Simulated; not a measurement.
Computed results, one entry a study. Some values are withheld and marked by numbers in brackets.

```json
{"subject": "Yb (Fm-3m): electron–phonon coupling and resistivity", "lattice_ang": [[0.0, 2.6091, 2.6091], [2.6091, 0.0, 2.6091], [2.6091, 2.6091, 0.0]], "atoms": [["Yb", 0.0, 0.0, 0.0]], "method": "DFT PBE, scalar-relativistic, plane waves, PAW; PAW set soft_1", "program": "unnamed code", "settings_of_one_run": "cutoff 420 eV, 16×16×16 k-mesh, Methfessel-Paxton occupations, smearing width 0.2 eV, 24×24×24 scattering mesh, 4×4×4 q-mesh, PAW set soft 1", "cost": "8 runs, 4.7 min in all on 1 × NVIDIA GB200 with 16 threads of Arm Neoverse V2, shared host (the runs of this entry)", "notes": "By the run’s own test, which takes the component that moves most, the resistivity at 300 K moves by 9 % between its two finest scattering meshes, so it is not converged. In the run quoted no mode is imaginary at the wavevectors of the 4×4×4 mesh; wavevectors off that mesh are interpolated. Only scattering by harmonic phonons counts; impurities, grain boundaries and thermal expansion are left out. The 4f states of Yb are treated as bands, without U; where they hold local moments or sit near the Fermi level, these numbers describe another metal than the real one.", "results": {"run": "PBE, q 4×4×4, k 16×16×16, scattering 24×24×24", "coupling_constant_lambda": "0.0989", "log_mean_phonon_energy_omega_log": "6.91 meV", "states_at_the_fermi_level": "0.657 states/eV/spin/cell", "resistivity_at_300_k": "24.8 μΩ cm", "drude_plasma_energy": "1.57 eV", "resistivity_times_mean_free_path": "53.8 × 10⁻¹⁶ Ω m²", "change_between_its_two_finest_scattering_meshes": "λ 31 %, resistivity at 300 K 9 %", "time_of_that_run": "2 min"}}
```

```json
{"subject": "NbC (Fm-3m): electron–phonon coupling and resistivity", "lattice_ang": [[-0.0, 2.2427, 2.2427], [2.2427, 0.0, 2.2427], [2.2427, 2.2427, 0.0]], "atoms": [["Nb", 0.0, 1.0, 1.0], ["C", 0.5, 0.5, 0.5]], "method": "DFT PBE, scalar-relativistic, plane waves, PAW; PAW set soft_1", "program": "unnamed code", "settings_of_one_run": "cutoff 420 eV, 24×24×24 k-mesh, Methfessel-Paxton occupations, smearing width 0.2 eV, 40×40×40 scattering mesh, 6×6×6 q-mesh, PAW set soft 1", "cost": "7 runs, 4.6 min in all on 1 × NVIDIA GB200 with 16 threads of Arm Neoverse V2, shared host (the runs of this entry)", "notes": "In the run quoted no mode is imaginary at the wavevectors of the 6×6×6 mesh; another run of the session found or stopped at an imaginary mode. A coarser run stopped at an imaginary mode, so the soft modes hang on the meshes. Only scattering by harmonic phonons counts; impurities, grain boundaries and thermal expansion are left out.", "results": {"run": "PBE, q 6×6×6, k 24×24×24, scattering 40×40×40", "coupling_constant_lambda": "0.873", "log_mean_phonon_energy_omega_log": "26.2 meV", "states_at_the_fermi_level": "0.369 states/eV/spin/cell", "resistivity_at_300_k": "21.0 μΩ cm", "drude_plasma_energy": "7.42 eV", "resistivity_times_mean_free_path": "7.21 × 10⁻¹⁶ Ω m²", "hall_coefficient_at_300_k": "-5.8 × 10⁻¹¹ m³/C", "change_between_its_two_finest_scattering_meshes": "λ 2 %", "time_of_that_run": "3.5 min"}}
```

```json
{"subject": "ZrB2 (P6/mmm): electron–phonon coupling and resistivity", "lattice_ang": [[3.1715, -0.0, 0.0], [-1.5858, 2.7466, -0.0], [0.0, -0.0, 3.5424]], "atoms": [["Zr", 1.0, 0.0, 1.0], ["B", 0.3333, 0.6667, 0.5], ["B", 0.6667, 0.3333, 0.5]], "method": "DFT PBE, scalar-relativistic, plane waves, PAW; PAW set soft_1", "program": "unnamed code", "settings_of_one_run": "cutoff 420 eV, 18×18×16 k-mesh, Methfessel-Paxton occupations, smearing width 0.2 eV, 30×30×20 scattering mesh, 6×6×4 q-mesh, PAW set soft 1", "cost": "7 runs, 5 min in all on 1 × NVIDIA GB200 with 16 threads of Arm Neoverse V2, shared host (the runs of this entry)", "notes": "The program’s warnings: phonon interpolation lacks quadrupole term. The resistivity is not converged: the component that moves most changes by 17 % between the two finest meshes at 300 K. Only scattering by harmonic phonons counts; impurities, grain boundaries and thermal expansion are left out.", "results": {"run": "PBE, q 6×6×4, k 18×18×16, scattering 30×30×20", "coupling_constant_lambda": "0.118", "log_mean_phonon_energy_omega_log": "44.3 meV", "states_at_the_fermi_level": "0.143 states/eV/spin/cell", "resistivity_at_300_k": "[1]", "drude_plasma_energy": "4.48, 4.48, 4.28 eV (xx, yy, zz)", "resistivity_times_mean_free_path": "22.3, 22.3, 24.5 × 10⁻¹⁶ Ω m² (xx, yy, zz)", "hall_coefficient_at_300_k": "-242, -242, -141 (field along x, y, z) × 10⁻¹¹ m³/C", "change_between_its_two_finest_scattering_meshes": "λ 16 %, resistivity at 300 K 17 %", "time_of_that_run": "2.4 min"}}
```

```json
{"subject": "Pd (Fm-3m): electron–phonon coupling and resistivity", "lattice_ang": [[0.0, 1.9723, 1.9723], [1.9723, 0.0, 1.9723], [1.9723, 1.9723, 0.0]], "atoms": [["Pd", 0.0, 0.0, 0.0]], "method": "DFT PBE, scalar-relativistic, plane waves, PAW; PAW set soft_1", "program": "unnamed code", "settings_of_one_run": "cutoff 420 eV, 24×24×24 k-mesh, Methfessel-Paxton occupations, smearing width 0.2 eV, 44×44×44 scattering mesh, 8×8×8 q-mesh, PAW set soft 1", "cost": "7 runs, 12 min in all on 1 × NVIDIA GB200 with 16 threads of Arm Neoverse V2, shared host (the runs of this entry)", "notes": "In the run quoted no mode is imaginary at the wavevectors of the 8×8×8 mesh; wavevectors off that mesh are interpolated. Only scattering by harmonic phonons counts; impurities, grain boundaries and thermal expansion are left out.", "results": {"run": "PBE, q 8×8×8, k 24×24×24, scattering 44×44×44", "coupling_constant_lambda": "0.356", "log_mean_phonon_energy_omega_log": "11.9 meV", "states_at_the_fermi_level": "1.37 states/eV/spin/cell", "resistivity_at_300_k": "9.85 μΩ cm", "drude_plasma_energy": "7.07 eV", "resistivity_times_mean_free_path": "4.30 × 10⁻¹⁶ Ω m²", "hall_coefficient_at_300_k": "-2.4 × 10⁻¹¹ m³/C", "change_between_its_two_finest_scattering_meshes": "λ 2 %", "time_of_that_run": "7.9 min"}}
```

```json
{"subject": "Electron–phonon scattering in CoSi2 (Fm-3m)", "lattice_ang": [[-0.0, 2.6801, 2.6801], [2.6801, -0.0, 2.6801], [2.6801, 2.6801, -0.0]], "atoms": [["Co", 1.0, 0.0, 0.0], ["Si", 0.25, 0.25, 0.25], ["Si", 0.75, 0.75, 0.75]], "method": "DFT PBE, scalar-relativistic, plane waves, PAW; PAW set soft_1", "program": "unnamed code", "settings_of_one_run": "cutoff 420 eV, 16×16×16 k-mesh, Methfessel-Paxton occupations, smearing width 0.2 eV, 24×24×24 scattering mesh, 4×4×4 q-mesh, PAW set soft 1", "cost": "6 runs, 2.4 min in all on 1 × NVIDIA GB200 with 16 threads of Arm Neoverse V2, shared host (the runs of this entry)", "notes": "This run has no spin polarisation, although Co can carry a moment. In the run quoted no mode is imaginary at the wavevectors of the 4×4×4 mesh; wavevectors off that mesh are interpolated. Only scattering by harmonic phonons counts; impurities, grain boundaries and thermal expansion are left out.", "results": {"run": "PBE, q 4×4×4, k 16×16×16, scattering 24×24×24", "coupling_constant_lambda": "0.404", "log_mean_phonon_energy_omega_log": "25.1 meV", "states_at_the_fermi_level": "0.523 states/eV/spin/cell", "resistivity_at_300_k": "10.3 μΩ cm", "drude_plasma_energy": "6.32 eV", "resistivity_times_mean_free_path": "9.41 × 10⁻¹⁶ Ω m²", "hall_coefficient_at_300_k": "22 × 10⁻¹¹ m³/C", "change_between_its_two_finest_scattering_meshes": "λ 0 %, resistivity at 300 K 4 %", "time_of_that_run": "65 s"}}
```

```json
{"subject": "Phonon-limited resistivity of W (Im-3m)", "lattice_ang": [[-1.5927, 1.5927, 1.5927], [1.5927, -1.5927, 1.5927], [1.5927, 1.5927, -1.5927]], "atoms": [["W", 0.0, 0.0, 0.0]], "method": "DFT PBE, scalar-relativistic, plane waves, PAW; PAW set soft_1", "program": "unnamed code", "settings_of_one_run": "cutoff 420 eV, 24×24×24 k-mesh, Methfessel-Paxton occupations, smearing width 0.2 eV, 44×44×44 scattering mesh, 8×8×8 q-mesh, PAW set soft 1", "cost": "7 runs, 8.5 min in all on 1 × NVIDIA GB200 with 16 threads of Arm Neoverse V2, shared host (the runs of this entry)", "notes": "No spin–orbit coupling, which matters for W. In the run quoted no mode is imaginary at the wavevectors of the 8×8×8 mesh; wavevectors off that mesh are interpolated. Only scattering by harmonic phonons counts; impurities, grain boundaries and thermal expansion are left out.", "results": {"run": "PBE, q 8×8×8, k 24×24×24, scattering 44×44×44", "coupling_constant_lambda": "0.291", "log_mean_phonon_energy_omega_log": "18.6 meV", "states_at_the_fermi_level": "0.219 states/eV/spin/cell", "resistivity_at_300_k": "5.57 μΩ cm", "drude_plasma_energy": "7.46 eV", "resistivity_times_mean_free_path": "8.41 × 10⁻¹⁶ Ω m²", "hall_coefficient_at_300_k": "15 × 10⁻¹¹ m³/C", "change_between_its_two_finest_scattering_meshes": "λ 6 %, resistivity at 300 K 3 %", "time_of_that_run": "5.2 min"}}
```

```json
{"subject": "λ, α²F and ρ(T) of Al (Fm-3m)", "lattice_ang": [[0.0, 2.0219, 2.0219], [2.0219, 0.0, 2.0219], [2.0219, 2.0219, -0.0]], "atoms": [["Al", 0.0, 0.0, 0.0]], "method": "DFT PBE, scalar-relativistic, plane waves, PAW; PAW set soft_1", "program": "unnamed code", "settings_of_one_run": "cutoff 420 eV, 24×24×24 k-mesh, Methfessel-Paxton occupations, smearing width 0.2 eV, 44×44×44 scattering mesh, 8×8×8 q-mesh, PAW set soft 1", "cost": "7 runs, 7.1 min in all on 1 × NVIDIA GB200 with 16 threads of Arm Neoverse V2, shared host (the runs of this entry)", "notes": "In the run quoted no mode is imaginary at the wavevectors of the 8×8×8 mesh; wavevectors off that mesh are interpolated. Only scattering by harmonic phonons counts; impurities, grain boundaries and thermal expansion are left out.", "results": {"run": "PBE, q 8×8×8, k 24×24×24, scattering 44×44×44", "coupling_constant_lambda": "0.436", "log_mean_phonon_energy_omega_log": "24.1 meV", "states_at_the_fermi_level": "0.203 states/eV/spin/cell", "resistivity_at_300_k": "2.5 μΩ cm", "drude_plasma_energy": "12.5 eV", "resistivity_times_mean_free_path": "5.02 × 10⁻¹⁶ Ω m²", "hall_coefficient_at_300_k": "-3.2 × 10⁻¹¹ m³/C", "change_between_its_two_finest_scattering_meshes": "λ 4 %, resistivity at 300 K 3 %", "time_of_that_run": "4.4 min"}}
```

```json
{"subject": "Electron–phonon scattering in AlNi (Pm-3m)", "lattice_ang": [[2.8919, -0.0, -0.0], [-0.0, 2.8919, 0.0], [0.0, 0.0, 2.8919]], "atoms": [["Al", 0.0, 1.0, 0.0], ["Ni", 0.5, 0.5, 0.5]], "method": "DFT PBE, scalar-relativistic, plane waves, PAW; PAW set soft_1", "program": "unnamed code", "settings_of_one_run": "cutoff 420 eV, 16×16×16 k-mesh, Methfessel-Paxton occupations, smearing width 0.2 eV, 24×24×24 scattering mesh, 4×4×4 q-mesh, PAW set soft 1", "cost": "6 runs, 85 s in all on 1 × NVIDIA GB200 with 16 threads of Arm Neoverse V2, shared host (the runs of this entry)", "notes": "This run has no spin polarisation, although Ni can carry a moment. The resistivity is not converged: the component that moves most changes by 14 % between the two finest meshes at 300 K. In the run quoted no mode is imaginary at the wavevectors of the 4×4×4 mesh; wavevectors off that mesh are interpolated. Only scattering by harmonic phonons counts; impurities, grain boundaries and thermal expansion are left out.", "results": {"run": "PBE, q 4×4×4, k 16×16×16, scattering 24×24×24", "coupling_constant_lambda": "0.275", "log_mean_phonon_energy_omega_log": "18.9 meV", "states_at_the_fermi_level": "0.416 states/eV/spin/cell", "resistivity_at_300_k": "6.38 μΩ cm", "drude_plasma_energy": "6.92 eV", "resistivity_times_mean_free_path": "7.6 × 10⁻¹⁶ Ω m²", "hall_coefficient_at_300_k": "3.7 × 10⁻¹¹ m³/C", "change_between_its_two_finest_scattering_meshes": "λ 2 %, resistivity at 300 K 14 %", "time_of_that_run": "33 s"}}
```

```json
{"subject": "WC (P-6m2): electron–phonon coupling and resistivity", "lattice_ang": [[2.9219, 0.0, 0.0], [-1.4609, 2.5304, 0.0], [0.0, 0.0, 2.8478]], "atoms": [["W", 1.0, 1.0, 0.0], ["C", 0.6667, 0.3333, 0.5]], "method": "DFT PBE, scalar-relativistic, plane waves, PAW; PAW set soft_1", "program": "unnamed code", "settings_of_one_run": "cutoff 420 eV, 18×18×20 k-mesh, Methfessel-Paxton occupations, smearing width 0.2 eV, 30×30×24 scattering mesh, 6×6×4 q-mesh, PAW set soft 1", "cost": "7 runs, 2.7 min in all on 1 × NVIDIA GB200 with 16 threads of Arm Neoverse V2, shared host (the runs of this entry)", "notes": "The program’s warnings: phonon interpolation lacks quadrupole term. The resistivity is not converged: the component that moves most changes by 41 % between the two finest meshes at 300 K. No spin–orbit coupling, which matters for W. In the run quoted no mode is imaginary at the wavevectors of the 6×6×4 mesh; wavevectors off that mesh are interpolated. Only scattering by harmonic phonons counts; impurities, grain boundaries and thermal expansion are left out.", "results": {"run": "PBE, q 6×6×4, k 18×18×20, scattering 30×30×24", "coupling_constant_lambda": "0.157", "log_mean_phonon_energy_omega_log": "41.7 meV", "states_at_the_fermi_level": "0.152 states/eV/spin/cell", "resistivity_at_300_k": "12.4, 12.4, 12.3 μΩ cm (xx, yy, zz)", "drude_plasma_energy": "3.20, 3.20, 3.13 eV (xx, yy, zz)", "resistivity_times_mean_free_path": "24.9, 24.9, 29.4 × 10⁻¹⁶ Ω m² (xx, yy, zz)", "hall_coefficient_at_300_k": "123, 123, 184 (field along x, y, z) × 10⁻¹¹ m³/C", "change_between_its_two_finest_scattering_meshes": "λ 10 %, resistivity at 300 K 41 %", "time_of_that_run": "75 s"}}
```

```json
{"subject": "Au (Fm-3m): electron–phonon coupling and resistivity", "lattice_ang": [[0.0, 2.0797, 2.0797], [2.0797, -0.0, 2.0797], [2.0797, 2.0797, 0.0]], "atoms": [["Au", 0.0, 0.0, 0.0]], "method": "DFT PBE, scalar-relativistic, plane waves, PAW; PAW set soft_1", "program": "unnamed code", "settings_of_one_run": "cutoff 420 eV, 24×24×24 k-mesh, Methfessel-Paxton occupations, smearing width 0.2 eV, 40×40×40 scattering mesh, 8×8×8 q-mesh, PAW set soft 1", "cost": "8 runs, 3.9 min in all on 1 × NVIDIA GB200 with 16 threads of Arm Neoverse V2, shared host (the runs of this entry)", "notes": "No spin–orbit coupling, which matters for Au. In the run quoted no mode is imaginary at the wavevectors of the 8×8×8 mesh; wavevectors off that mesh are interpolated. Only scattering by harmonic phonons counts; impurities, grain boundaries and thermal expansion are left out.", "results": {"run": "PBE, q 8×8×8, k 24×24×24, scattering 40×40×40", "coupling_constant_lambda": "0.199", "log_mean_phonon_energy_omega_log": "8.39 meV", "states_at_the_fermi_level": "0.146 states/eV/spin/cell", "resistivity_at_300_k": "[2]", "drude_plasma_energy": "8.72 eV", "resistivity_times_mean_free_path": "8.68 × 10⁻¹⁶ Ω m²", "hall_coefficient_at_300_k": "-8.1 × 10⁻¹¹ m³/C", "change_between_its_two_finest_scattering_meshes": "λ 0 %", "time_of_that_run": "2.7 min"}}
```

**Question.** What are the withheld values?

[1] resistivity at 300 K (ZrB2 (P6/mmm)): 4.82, 4.82, 5.96 μΩ cm (xx, yy, zz). The high-temperature form ρ = 2π k_B T λ_tr/(ħ ε₀ ω_p²) gives 7.02 μΩ cm along x at 300 K, against 4.82 from the Boltzmann equation.
[2] resistivity at 300 K (Au (Fm-3m)): 2.98 μΩ cm. On the last rung that gave a resistivity at the base settings (q 8×8×8, k 24×24×24, scattering 40×40×40), Au (Fm-3m) has λ = 0.20 and a phonon-limited resistivity of 2.98 μΩ cm at 300 K.

[Logs are printed without paths, hosts, clocks, repeated set-up lines and the standing remarks that a program may print on its own settings, such as how far it seeks lower states.]

[Hosts, paths, dates, database ids (printed as entryN), source tags and the programs' standing remarks are cut or masked in the printed files.]
